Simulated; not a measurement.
# MoS2 (P6_3/mmc): converging the high-frequency dielectric constant, part 2 of 2

Aim: ε∞ of MoS2 (P6_3/mmc) over meshes, functionals and two methods.

Linear response on several functionals, plane waves, PAW.

So far. Step 2 (Perturbation theory, PBE, 6×6×2): One over ε∞ averages 0.10, well under the quarter of exact exchange in PBE0, which by this rule of thumb may open the gap too far.

The database entry behind the starting cell differs from later determinations by our own check (about 0.3 % long), so it need not match the best structure at ambient conditions.

In doubt: masses and optical values from hybrid runs of this build are listed as unsure (step 12), which bears on optical spectra.

### Step 8. Sum over states, PBE, 6×6×2

This step: independent-particle optics on PBE, plane waves, PAW.

The input, input.yaml:

```yaml
crystal:
  lattice:
    - [3.169, 0.0, 0.0]
    - [-1.5845, 2.7444345046, 0.0]
    - [0.0, 0.0, 12.324]
  atoms:
    - { symbol: Mo, position: [0.3333333333, 0.6666666667, 0.25] }
    - { symbol: Mo, position: [0.6666666667, 0.3333333333, 0.75] }
    - { symbol: S, position: [0.3333333333, 0.6666666667, 0.623] }
    - { symbol: S, position: [0.6666666667, 0.3333333333, 0.123] }
    - { symbol: S, position: [0.3333333333, 0.6666666667, 0.877] }
    - { symbol: S, position: [0.6666666667, 0.3333333333, 0.377] }
kpoints:
  mp_grid: { grid: [6, 6, 2] }
hamiltonian:
  xc: pbe
scf:
  occupations: { method: fixed }
  n_extra_bands: 73
output:
  optics: { e_range: [0, 30], de: 0.1, sigma: 0.2 }
```

The run is started by

```sh
$ dft run input.yaml --threads 3 --pin off --max-ram 92160MiB --backend cuda --events-out ev --progress --plain --runs-dir out --devices 1 --max-vram 13GiB  # rebuilt from the run's record
```

Numbers of over 12 decimals in the logs are rounded to 6 here.

Output:

```text
[...]
GPUs: using 1 of 1 available (devices: 1).
[...]
GPU FFT provider: cuFFT
GPU libraries: cuBLAS 13.8.2, cuFFT 12.4.0, cuSOLVER 12.3.4
Crystal: 6 atoms, lattice volume = 107.183 Å³
Basis set: ecut = 420 eV, 2081 PW (Γ)
Bands: 99, of which v1, the nominal top of the filled ones, is band 26 counted from 1 (25 counted from 0)
Symmetry: 24 space group operations
[...]
k-points: 14 of 72
[...]
GPU buffer pool allocated for 51840 grid points (all kernels)
[...]
SCF iter   1: F=—  HF=-13525.529004 eV  |F-HF|=—  |Δ(HF+E_count)|=         —  Δρ=5.50e-3  dr2=7.84e-3  ethr=1.77e-3  ⟨swp⟩=4.6  Hψ=4950  notcnv=0  defer=952
[...]
SCF iter   9: F=-13525.540647 eV  HF=-13525.540647 eV  |F-HF|=7.28e-12  |Δ(HF+E_count)|=  1.47e-10  Δρ=4.49e-8  dr2=2.25e-12  ethr=1.00e-12  ⟨swp⟩=14.5  Hψ=10563  notcnv=0
SCF 1 converged in 9 iterations: F = -13525.540647 eV  dr2 = 2.25e-12
[...]
Optics k sum: 0 of 14 k-points
Optics k sum: 1 of 14 k-points
[...]
Optics k sum: 14 of 14 k-points
[...]
SCF converged after 9 iterations
Free energy (F): -13525.540647 eV
[...]
Internal energy: -13525.540647 eV  (E = F + TS)
E sigma→0 (E₀):  -13525.540647 eV
Fermi energy:    10.896785 eV
[...]
--- Band table (eV; the first three rows and the last of 14) ---
  k-point 0: bands = [... 22 lower, 8.7669, 9.7117, 9.7496, 10.8968, 12.9944, 12.9944, 13.0224, 13.0224, ... 69 higher]
  k-point 1: bands = [... 22 lower, 8.7436, 8.7436, 10.6302, 10.6302, 12.9998, 12.9998, 12.9998, 12.9998, ... 69 higher]
  k-point 2: bands = [... 22 lower, 8.8399, 9.7099, 9.7325, 10.1259, 12.3854, 12.7493, 12.7590, 12.9531, ... 69 higher]
  k-point 13: bands = [... 22 lower, 8.0256, 8.0256, 10.2018, 10.2018, 11.9456, 11.9456, 13.1987, 13.1987, ... 69 higher]
```

Wall time 27 s (1 × NVIDIA H100 80GB HBM3 (shared by 6 runs) with 3 threads of AMD EPYC 7R13 (Zen 3), shared host); peak memory 1.5 GiB.

Numbers from this step:

| Item | Value |
| --- | --- |
| ε∞ without local fields (xx, yy, zz) | 16.21, 16.21, 9.924 |
| electrons in the f-sum (xx, yy, zz) | 42.84, 42.84, 42.94 |
| bands in the explicit sum (the static value is completed to all bands) | 99 |

The sum gives ε∞ = 16.21 and 9.92 without local fields.

The ε₂ has structure finer than the step of the table below, so its rows give means over 1 eV, whole bins alone (the curve runs from 0 to 30 eV). Peaks (eV: height): xx=yy 2.8: 28.8, 10.3: 5.95; zz 5.5: 22.8, 9.4: 9.33.

Independent particles, no local fields, Gaussian width 0.2 eV. The ε₂ by photon energy; means over each step:

```csv
photon energy (eV),xx=yy,zz
1,0.0417,0
2,9.96,0.876
3,23.5,5.11
4,15.3,6.39
5,12.3,18.0
6,8.04,12.2
7,4.92,5.60
8,2.68,5.77
9,2.75,8.68
10,5.08,7.22
11,5.21,4.19
12,3.66,3.56
13,2.79,2.10
14,2.42,2.39
15,1.73,1.61
16,1.15,0.917
17,0.829,0.591
18,0.563,0.420
19,0.397,0.362
20,0.274,0.253
21,0.233,0.200
22,0.196,0.207
23,0.183,0.160
24,0.197,0.143
25,0.157,0.186
26,0.139,0.170
27,0.139,0.140
28,0.147,0.146
29,0.128,0.130
```

### Step 9. Sum over states, PBE, 12×12×2

input.yaml: that of step 8 with these lines changed.

```diff
@@ -13,3 +13,3 @@
 kpoints:
-  mp_grid: { grid: [6, 6, 2] }
+  mp_grid: { grid: [12, 12, 2] }
 hamiltonian:
```

Output:

```text
[...]
GPUs: using 1 of 1 available (devices: 1).
[...]
GPU FFT provider: cuFFT
GPU libraries: cuBLAS 13.8.2, cuFFT 12.4.0, cuSOLVER 12.3.4
Crystal: 6 atoms, lattice volume = 107.183 Å³
Basis set: ecut = 420 eV, 2081 PW (Γ)
Bands: 99, of which v1, the nominal top of the filled ones, is band 26 counted from 1 (25 counted from 0)
Symmetry: 24 space group operations
[...]
k-points: 38 of 288
[...]
--- Band table (eV; the first three rows and the last of 38) ---
  k-point 0: bands = [... 22 lower, 8.7672, 9.7121, 9.7501, 10.8974, 12.9945, 12.9945, 13.0225, 13.0225, ... 69 higher]
  k-point 1: bands = [... 22 lower, 8.7439, 8.7439, 10.6308, 10.6308, 12.9999, 12.9999, 12.9999, 12.9999, ... 69 higher]
  k-point 2: bands = [... 22 lower, 8.8483, 9.7596, 9.8535, 10.6930, 12.8779, 12.9186, 12.9824, 13.0320, ... 69 higher]
  k-point 37: bands = [... 22 lower, 8.0259, 8.0259, 10.2004, 10.2004, 11.9460, 11.9460, 13.1987, 13.1987, ... 69 higher]
[key lines of the parts left out:]
SCF converged after 9 iterations
Free energy (F): -13525.541117 eV
Fermi energy:    10.897376 eV
```

Elapsed: 36 s, on 1 × NVIDIA H100 80GB HBM3 (shared by 6 runs) with 3 threads; peak memory 1.9 GiB; 60 s of CPU time.

This step gave:

* ε∞ without local fields (xx, yy, zz): 16.21, 16.21, 9.925
* electrons in the f-sum (xx, yy, zz): 42.83, 42.83, 42.93
* bands in the explicit sum (the static value is completed to all bands): 99

The sum gives ε∞ = 16.21 and 9.92 without local fields.

The ε₂ has structure finer than the step of the table below, so its rows give means over 1 eV, whole bins alone (the curve runs from 0 to 30 eV). Peaks (eV: height): xx=yy 2.8: 28.8, 10.3: 5.95; zz 5.5: 22.8, 9.4: 9.33.

Independent particles, no local fields, Gaussian width 0.2 eV. Table of ε₂ by photon energy; means over each step:

```csv
photon energy (eV),xx=yy,zz
1,0.0405,0
2,9.96,0.877
3,23.5,5.11
4,15.3,6.40
5,12.3,18.0
6,8.04,12.2
7,4.92,5.60
8,2.68,5.77
9,2.75,8.68
10,5.08,7.22
11,5.20,4.19
12,3.66,3.56
13,2.79,2.10
14,2.43,2.39
15,1.73,1.61
16,1.15,0.917
17,0.829,0.591
18,0.563,0.420
19,0.397,0.362
20,0.274,0.253
21,0.233,0.200
22,0.196,0.207
23,0.183,0.160
24,0.197,0.143
25,0.157,0.186
26,0.140,0.170
27,0.139,0.140
28,0.147,0.146
29,0.128,0.130
```

### Step 10. Sum over states, PBE, 12×12×4

input.yaml: that of step 9 with these lines changed.

```diff
@@ -13,3 +13,3 @@
 kpoints:
-  mp_grid: { grid: [12, 12, 2] }
+  mp_grid: { grid: [12, 12, 4] }
 hamiltonian:
```

Output:

```text
[...]
GPUs: using 1 of 1 available (devices: 1).
[...]
GPU FFT provider: cuFFT
GPU libraries: cuBLAS 13.8.2, cuFFT 12.4.0, cuSOLVER 12.3.4
Crystal: 6 atoms, lattice volume = 107.183 Å³
Basis set: ecut = 420 eV, 2081 PW (Γ)
Bands: 99, of which v1, the nominal top of the filled ones, is band 26 counted from 1 (25 counted from 0)
Symmetry: 24 space group operations
[...]
k-points: 57 of 576
[...]
--- Band table (eV; the first three rows and the last of 57) ---
  k-point 0: bands = [... 22 lower, 8.7672, 9.7121, 9.7501, 10.8973, 12.9945, 12.9945, 13.0225, 13.0225, ... 69 higher]
  k-point 1: bands = [... 22 lower, 8.7603, 9.0607, 10.2659, 10.8335, 12.9951, 12.9951, 13.0123, 13.0123, ... 69 higher]
  k-point 2: bands = [... 22 lower, 8.7439, 8.7439, 10.6308, 10.6308, 12.9999, 12.9999, 12.9999, 12.9999, ... 69 higher]
  k-point 56: bands = [... 22 lower, 8.0259, 8.0259, 10.2004, 10.2004, 11.9460, 11.9460, 13.1987, 13.1987, ... 69 higher]
[key lines of the parts left out:]
SCF converged after 9 iterations
Free energy (F): -13525.541263 eV
Fermi energy:    10.897344 eV
```

It took 50 s on 1 × NVIDIA H100 80GB HBM3 (shared by 6 runs) with 3 threads; peak memory 2.2 GiB.

This step gave:

```
ε∞ without local fields (xx, yy, zz)                                   : 16.21, 16.21, 9.925
electrons in the f-sum (xx, yy, zz)                                    : 42.83, 42.83, 42.93
bands in the explicit sum (the static value is completed to all bands) : 99
```

The sum gives ε∞ = 16.21 and 9.92 without local fields.

### Step 11. A faulty input

This step: dielectric response by perturbation theory, PBE, plane waves, PAW.

input.yaml: that of step 10 with these lines changed.

```diff
@@ -13,3 +13,3 @@
 kpoints:
-  mp_grid: { grid: [12, 12, 4] }
+  mp_grid: { grid: [1, 1, 1] }
 hamiltonian:
@@ -18,4 +18,3 @@
   occupations: { method: fixed }
-  n_extra_bands: 73
-output:
-  optics: { e_range: [0, 30], de: 0.1, sigma: 0.2 }
+dielectric:
+  field_mesh: kpoints
```

Output:

```text
GPUs: using 1 of 1 available (devices: 1).
[...]
GPU FFT provider: cuFFT
GPU libraries: cuBLAS 13.8.2, cuFFT 12.4.0, cuSOLVER 12.3.4
Crystal: 6 atoms, lattice volume = 107.183 Å³
Basis set: ecut = 420 eV, 2081 PW (Γ), exchange–correlation on 48×48×180 points (8 copies of the dense FFT grid, shifted against one another)
Bands: 32, of which v1, the nominal top of the filled ones, is band 26 counted from 1 (25 counted from 0)
Symmetry: 24 space group operations
k-points: 1
[...]
GPU buffer pool allocated for 51840 grid points (all kernels)
[...]
SCF iter   1: F=—  HF=-13512.389123 eV  |F-HF|=—  |Δ(HF+E_count)|=         —  Δρ=1.13e-1  dr2=3.53e1  ethr=1.77e-3  ⟨swp⟩=5.0  Hψ=120  notcnv=0
[...]
SCF iter  12: F=-13508.444410 eV  HF=-13508.444410 eV  |F-HF|=9.09e-12  |Δ(HF+E_count)|=  2.73e-10  Δρ=8.95e-8  dr2=7.96e-12  ethr=1.00e-12  ⟨swp⟩=5.0  Hψ=98  notcnv=0
SCF 1 converged in 12 iterations: F = -13508.444410 eV  dr2 = 7.96e-12
[...]
SCF converged after 12 iterations
Free energy (F): -13508.444410 eV
[...]
Internal energy: -13508.444410 eV  (E = F + TS)
E sigma→0 (E₀):  -13508.444410 eV
Fermi energy:    11.844403 eV
[...]
--- Band table (eV) ---
  k-point 0: bands = [... 22 lower, 9.4613, 10.0089, 10.7699, 11.8444, 13.6013, 13.6013, 13.6563, 13.6563, ... 2 higher]
[...]
ε∞ (high-frequency dielectric tensor):
        4.172558     0.000000    -0.000000
        0.000000     4.172558     0.000000
        0.000000     0.000000     5.207876
  Born effective charges Z* (e; rows j = field, columns β = displacement):
    site 0:
         1.41886    0.00000   -0.00000
         0.00000    1.41886   -0.00000
         0.00000   -0.00000   -1.33178
    site 1:
         1.41886    0.00000   -0.00000
         0.00000    1.41886   -0.00000
[...]
site 2:
[...]
site 3:
[...]
site 4:
[...]
-0.00000    0.00000    0.66589
    site 5:
        -0.70943   -0.00000    0.00000
        -0.00000   -0.70943    0.00000
        -0.00000   -0.00000    0.66589
  Z* charge neutrality: 3.643e-5 e pre-enforcement
[...]
```

The job ended after 4.7 s (1 × NVIDIA H100 80GB HBM3 (shared by 6 runs) with 3 threads; peak memory 0.99 GiB; 4.2 s of CPU time).

The run ended normally, though the input holds a fault or crude settings.

The fault: perturbation theory at the zone centre alone. One point can't sample the zone of a small cell, so density and response are both far off.

### Step 12. Sum over states, HSE06, 6×6×2

The independent-particle spectrum shows where the oscillator strength lies, before excitons and local fields.

This step: independent-particle optics on HSE06, plane waves, PAW.

input.yaml: that of step 11 with these lines changed.

```diff
@@ -13,8 +13,9 @@
 kpoints:
-  mp_grid: { grid: [1, 1, 1] }
+  mp_grid: { grid: [6, 6, 2] }
 hamiltonian:
-  xc: pbe
+  xc: hse06
 scf:
   occupations: { method: fixed }
-dielectric:
-  field_mesh: kpoints
+  n_extra_bands: 39
+output:
+  optics: { e_range: [0, 30], de: 0.1, sigma: 0.2 }
```

Output:

```text
[...]
GPUs: using 1 of 1 available (devices: 1).
[...]
davidson cushion auto → on  (no smearing: the cushion is to keep the highest requested band from converging to the state above it; pin scf.eigensolver.cushion to override)
[...]
GPU FFT provider: cuFFT
GPU libraries: cuBLAS 13.8.2, cuFFT 12.4.0, cuSOLVER 12.3.4
Crystal: 6 atoms, lattice volume = 107.183 Å³
Basis set: ecut = 420 eV, 2081 PW (Γ)
[...]
Fermi energy:    10.522486 eV
[...]
--- Band table (eV; the first three rows and the last of 14) ---
  k-point 0: bands = [... 22 lower, 8.1940, 9.1050, 9.2723, 10.5225, 13.3442, 13.3442, 13.3757, 13.3757, ... 35 higher]
  k-point 1: bands = [... 22 lower, 8.1667, 8.1667, 10.2136, 10.2136, 13.3482, 13.3482, 13.3482, 13.3482, ... 35 higher]
  k-point 2: bands = [... 22 lower, 8.2016, 9.1362, 9.2061, 9.6785, 12.6441, 13.0246, 13.1090, 13.2419, ... 35 higher]
  k-point 13: bands = [... 22 lower, 7.2389, 7.2389, 9.8265, 9.8265, 12.0383, 12.0383, 13.5906, 13.5906, ... 35 higher]
[key lines of the parts left out:]
Free energy (F): -13531.565462 eV
```

Elapsed: 23 s, on 1 × NVIDIA H100 80GB HBM3 (shared by 6 runs) with 3 threads; peak memory 1.5 GiB; 31 s of CPU time.

This step gave:

```
ε∞ without local fields (xx, yy, zz)                                   : 12.96, 12.96, 8.034
electrons in the f-sum (xx, yy, zz)                                    : 44.96, 44.96, 45.15
bands in the explicit sum (the static value is completed to all bands) : 65
```

The sum gives ε∞ = 12.96 and 8.03 without local fields.

### Step 13. The values together

Times are wall times on 1 × NVIDIA H100 80GB HBM3 (shared by 6 runs) with 3 threads of AMD EPYC 7R13 (Zen 3), shared host, good to a factor of about two.

```csv
run,"ε∞, low",middle,high,mean,time
"perturbation theory, PBE, 6×6×2",6.47,14.94,14.94,12.12,11 s
"perturbation theory, PBE, 12×12×2",6.44,15.32,15.32,12.36,25 s
"perturbation theory, PBE, 12×12×4",6.47,15.32,15.32,12.37,42 s
"perturbation theory, LDA, 9×9×2 (response on 200 points)",6.76,15.43,15.43,12.54,37 s
"perturbation theory, r2SCAN, 9×9×2 (response on 200 points)",6.11,14.86,14.86,11.94,69 s
"perturbation theory, PBE, 9×9×2 (response on 200 points)",6.45,15.34,15.34,12.38,40 s
"sum over states, PBE, 6×6×2",9.92,16.21,16.21,14.11,27 s
"sum over states, PBE, 12×12×2",9.92,16.21,16.21,14.11,36 s
"sum over states, PBE, 12×12×4",9.92,16.21,16.21,14.11,50 s
"perturbation theory, PBE, 1×1×1 (perturbation theory at the zone centre alone)",4.17,4.17,5.21,4.52,4.7 s
"sum over states, HSE06, 6×6×2",8.03,12.96,12.96,11.32,23 s
```

### Step 14. Outcome

```
perturbation theory, PBE, 12×12×4                           : 6.47, 15.32, 15.32
sum over states, PBE, 12×12×4                               : 9.92, 16.21, 16.21
perturbation theory, LDA, 9×9×2 (response on 200 points)    : 6.76, 15.43, 15.43
perturbation theory, r2SCAN, 9×9×2 (response on 200 points) : 6.11, 14.86, 14.86
perturbation theory, PBE, 9×9×2 (response on 200 points)    : 6.45, 15.34, 15.34
sum over states, HSE06, 6×6×2                               : 8.03, 12.96, 12.96
```

In words: By perturbation theory the mean goes from 12.12 on 6×6×2 to 12.37 on 12×12×4; the last step moves it by 0.1 %. By sum over states the mean goes from 14.11 on 6×6×2 to 14.11 on 12×12×4; the last step moves it by 0.0 %. The program integrates within each cell of the mesh, so this is no plain sum over the typed points. On 9×9×2 the functionals give 12.54 (LDA), 11.94 (r2SCAN) and 12.38 (PBE). The sum over HSE06 states gives 11.32; its wider gap lowers the response. Faulty inputs that left ε∞ within 3 % of the sound run are not shown: four empty bands in the optics, optics on a mesh far too coarse and cutoff far too low. Perturbation theory holds local fields and the xc kernel, the sum over states neither; ions are clamped in both.

[Paths, hosts, dates, memory and timing lines, banners, echoed tables and standing remarks are left out of the program output.]

[Logs are printed without paths, hosts, clocks, repeated set-up lines and the standing remarks that a program may print on its own settings, such as how far it seeks lower states.]

[Runs of the session that timed out or met a known fault of the program may be left out.]

[Cells called generated may have been cut or substituted from an entry of the Crystallography Open Database or the Materials Project.]

[Hosts, paths, dates, database ids (printed as entryN), source tags and the programs' standing remarks are cut or masked in the printed files.]
